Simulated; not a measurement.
**BiTeI (P3m1): the LDA gap against the k mesh of the density**

Wanted: the cheapest k mesh of the density that holds the LDA gap of BiTeI (P3m1).

Calculated with an electronic-structure code; DFT, LDA, plane waves, PAW; PAW set soft_1.

Most raw output is cut from this account.

### Step 1. Set-up

Symmetry: P3m1, No. 156, trigonal system. The conventional cell has a = 4.339 Å, b = 4.339 Å, c = 6.854 Å, α = 90.00°, β = 90.00°, γ = 120.00°. Bi has 3 Te at 3.02 Å and 3 I at 3.25 Å nearest. Nearest to Te lie 3 Bi at 3.02 Å. Nearest to I lie 3 Bi at 3.25 Å. Farther neighbours and most contacts between anions are not listed.

Geometry: measured lattice cell, ions relaxed with LDA; the structure entry is the Materials Project's. The runs that relaxed it are not among those shown. Spin-orbit coupling is left out unless a step names it.

### Step 2. k mesh of the density: 3×3×2

input.yaml

```yaml
crystal:
  lattice:
    - [4.3391, 0.0, 0.0]
    - [-2.16955, 3.757771, 0.0]
    - [0.0, 0.0, 6.854]
  atoms:
    - { symbol: Bi, position: [0.0, 0.0, 0.921036962] }
    - { symbol: Te, position: [0.6666666667, 0.3333333333, 0.6749445751] }
    - { symbol: I, position: [0.3333333333, 0.6666666667, 0.2233184529] }
kpoints:
  mp_grid: { grid: [3, 3, 2] }
  band_path:
    path:
      - [0.0, 0.0, 0.0]
      - [0.49999999, 1.0e-08, 0.0]
      - [0.33333333, 0.33333335, 0.0]
      - [0.0, 0.0, 0.5]
      - [0.49999999, 1.0e-08, 0.5]
      - [0.33333333, 0.33333335, 0.5]
      - [0.033333333, 0.033333335, 0.5]
    npoints: 1
hamiltonian:
  xc: lda
  pseudopotentials: { kind: paw, paw: { folder: soft_1 }, xc_functional: pbe }
scf:
  occupations: { method: fixed }
  n_extra_bands: 5
output:
  eigenvalues: true
```

On the command line:

```sh
> dft run input.yaml --threads 3 --pin off --max-ram 92160MiB --backend cuda --events-out ev --progress --plain --runs-dir out --devices 1 --max-vram 13GiB
```

It took 7.4 s on 1 × NVIDIA H100 80GB HBM3 (shared by 6 runs) with 3 threads of AMD EPYC 7R13 (Zen 3), shared host; peak memory 0.94 GiB; 4.6 s of CPU time.

Numbers from this step:

```yaml
gap: 1.056 eV
valence_top_at: k = (0.033, 0.033, 0.500)
conduction_bottom_at: A
least_direct_gap: 1.093 eV
```

The gap is indirect, with the least direct gap 0.04 eV higher.

### Step 3. k mesh of the density: 6×6×2

input.yaml: that of step 2 with these lines changed.

```diff
@@ -10,3 +10,3 @@
 kpoints:
-  mp_grid: { grid: [3, 3, 2] }
+  mp_grid: { grid: [6, 6, 2] }
   band_path:
@@ -29 +29,5 @@
   eigenvalues: true
+  write_density: true
+  write_potential: true
+  elf: true
+  volumetric_format: npy
```

Run time: 5 s. Hardware: 1 × NVIDIA H100 80GB HBM3 (shared by 6 runs) with 3 threads; peak memory 0.92 GiB.

Numbers from this step:

```
gap                  : 1.071 eV
valence top at       : k = (0.033, 0.033, 0.500)
conduction bottom at : A
least direct gap     : 1.113 eV
```

The gap is 1.071 eV, +0.015 eV from the run before at this level.

### Step 4. k mesh of the density: 6×6×4 (the default)

input.yaml, the sections that differ from step 3:

```yaml
kpoints:
  mp_grid: { grid: [6, 6, 4] }
  band_path:
    path:
      - [[0.0, 0.0, 0.0], [0.49999999, 1.0e-08, 0.0], [0.33333333, 0.33333335, 0.0], [0.0, 0.0, 0.0], [0.0, 0.0, 0.5], [0.49999999, 1.0e-08, 0.5], [0.33333333, 0.33333335, 0.5], [0.0, 0.0, 0.5]]
      - [[0.49999999, 1.0e-08, 0.5], [0.49999999, 1.0e-08, 0.0]]
      - [[0.33333333, 0.33333335, 0.5], [0.33333333, 0.33333335, 0.0]]
    npoints: 10
scf:
  occupations: { method: fermi_dirac, width: 0.02 }
  n_extra_bands: 5
# crystal, hamiltonian, output: as in step 3
```

The job ended after 13 s (1 × NVIDIA H100 80GB HBM3 (shared by 6 runs) with 3 threads; peak memory 0.94 GiB; 6.2 s of CPU time).

Numbers from this step:

```
gap                  : 1.072 eV
valence top at       : k = (0.033, 0.033, 0.500)
conduction bottom at : A
least direct gap     : 1.114 eV
```

The gap is 1.072 eV, +0.001 eV from the run before at this level.

### Step 5. k mesh of the density: 12×12×6

input.yaml, the sections that differ from step 4:

```yaml
kpoints:
  mp_grid: { grid: [12, 12, 6] }
  band_path:
    path:
      - [0.0, 0.0, 0.0]
      - [0.49999999, 1.0e-08, 0.0]
      - [0.33333333, 0.33333335, 0.0]
      - [0.0, 0.0, 0.5]
      - [0.49999999, 1.0e-08, 0.5]
      - [0.33333333, 0.33333335, 0.5]
      - [0.033333333, 0.033333335, 0.5]
    npoints: 1
scf:
  occupations: { method: fixed }
  n_extra_bands: 5
# crystal, hamiltonian, output: as in step 4
```

Wall time 12 s (1 × NVIDIA H100 80GB HBM3 (shared by 6 runs) with 3 threads); peak memory 1 GiB; 13 s of CPU time.

Numbers from this step:

```
gap                  : 1.072 eV
valence top at       : k = (0.033, 0.033, 0.500)
conduction bottom at : A
least direct gap     : 1.115 eV
```

The gap is 1.072 eV, as in the run before at this level.

### Step 6. The series

Differences are against the last row; a negative gap means that bands overlap, and a run with a band path holds that path's time. Times are wall times on 1 × NVIDIA H100 80GB HBM3 (shared by 6 runs) with 3 threads of AMD EPYC 7R13 (Zen 3), shared host, good to a factor of about two.

| k mesh of the density | gap (eV) | direct gap (eV) | gap error (eV) | energy error (meV/atom) | irreducible k | time |
| --- | --- | --- | --- | --- | --- | --- |
| 3×3×2 | 1.056 | 1.093 | −0.017 | +17.7 | 6 | 7.4 s |
| 6×6×2 | 1.071 | 1.113 | −0.001 | +1.8 | 14 | 5 s |
| 6×6×4 | 1.072 | 1.114 | −0.0003 | +0.2 | 24 | 13 s |
| 12×12×6 | 1.072 | 1.115 | +0.000 | +0.0 | 100 | 12 s |

### Step 7. What came out

- 3×3×2: 1.056 eV
- 6×6×2: 1.071 eV
- 6×6×4: 1.072 eV
- 12×12×6: 1.072 eV

**Reading.** The gap holds to 0.02 eV from 3×3×2 on, the cheapest setting tried. At 3×3×2 the gap is off by −0.017 eV and the energy by +18 meV/atom. The gap is read over the mesh and added points near the edges, so meshes differ mainly through the density and, for a hybrid, the exchange operator.

[Paths, hosts, dates, memory and timing lines, banners, echoed tables and standing remarks are left out of the program output.]

[Logs are printed without paths, hosts, clocks, repeated set-up lines and the standing remarks that a program may print on its own settings, such as how far it seeks lower states.]

[Runs of the session that timed out or met a known fault of the program may be left out.]

[Cells called generated may have been cut or substituted from an entry of the Crystallography Open Database or the Materials Project.]

[Hosts, paths, dates, database ids (printed as entryN), source tags and the programs' standing remarks are cut or masked in the printed files.]
